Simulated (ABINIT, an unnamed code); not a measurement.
Planning a run of ABINIT 10.8.3.22 (patched build) on CsH (Pm-3m). The input:

```
acell 3*1.0 Angstrom
rprim 
  3.818408540000 0.000000000000 0.000000000000
  0.000000000000 3.818408540000 0.000000000000
  0.000000000000 0.000000000000 3.818408540000
ntypat 2
znucl 55 1
natom 2
typat 1 2
xred 
  0.000000000000 0.000000000000 0.000000000000
  0.500000000000 0.500000000000 0.500000000000
pp_dirpath "pseudos"
pseudos "Cs.upf, H.upf"
ecut 31
ngkpt 4 4 4
nshiftk 1
shiftk 0.11 0.21 0.31
kptopt 3
chksymbreak 0
iscf -2
irdden 1
istwfk *1
nband 19
nbdbuf 4
tolwfr 1e-09
nstep 60
prtvol 0
indata_prefix "in"
outdata_prefix "out"
tmpdata_prefix "tmp"
```

```sh
abinit run.abi > log
```

Q: How long will it take on 1 MPI rank of Arm Neoverse V2, shared host, and how much memory?

It took 86 s; on shared hardware allow 43 s to 2.9 min. Peak host memory was 0.11 GiB.

[Paths, hosts, dates, memory and timing lines, banners, echoed tables and standing remarks are left out of the program output.]

[Logs are printed without paths, hosts, clocks, repeated set-up lines and the standing remarks that a program may print on its own settings, such as how far it seeks lower states.]

[Runs of the session that timed out or met a known fault of the program may be left out.]

[Hosts, paths, dates, database ids (printed as entryN), source tags and the programs' standing remarks are cut or masked in the printed files.]

[G0W0 gaps are taken among the corrected bands and points alone; a level outside them can change the order at an edge.]

[Where the unnamed code stands beside ABINIT at settings called matched, ABINIT's density can come from a denser mesh and the files from another edition; pairs whose starting gaps differed by over 0.03 eV were left out, so agreement reads better than it is.]
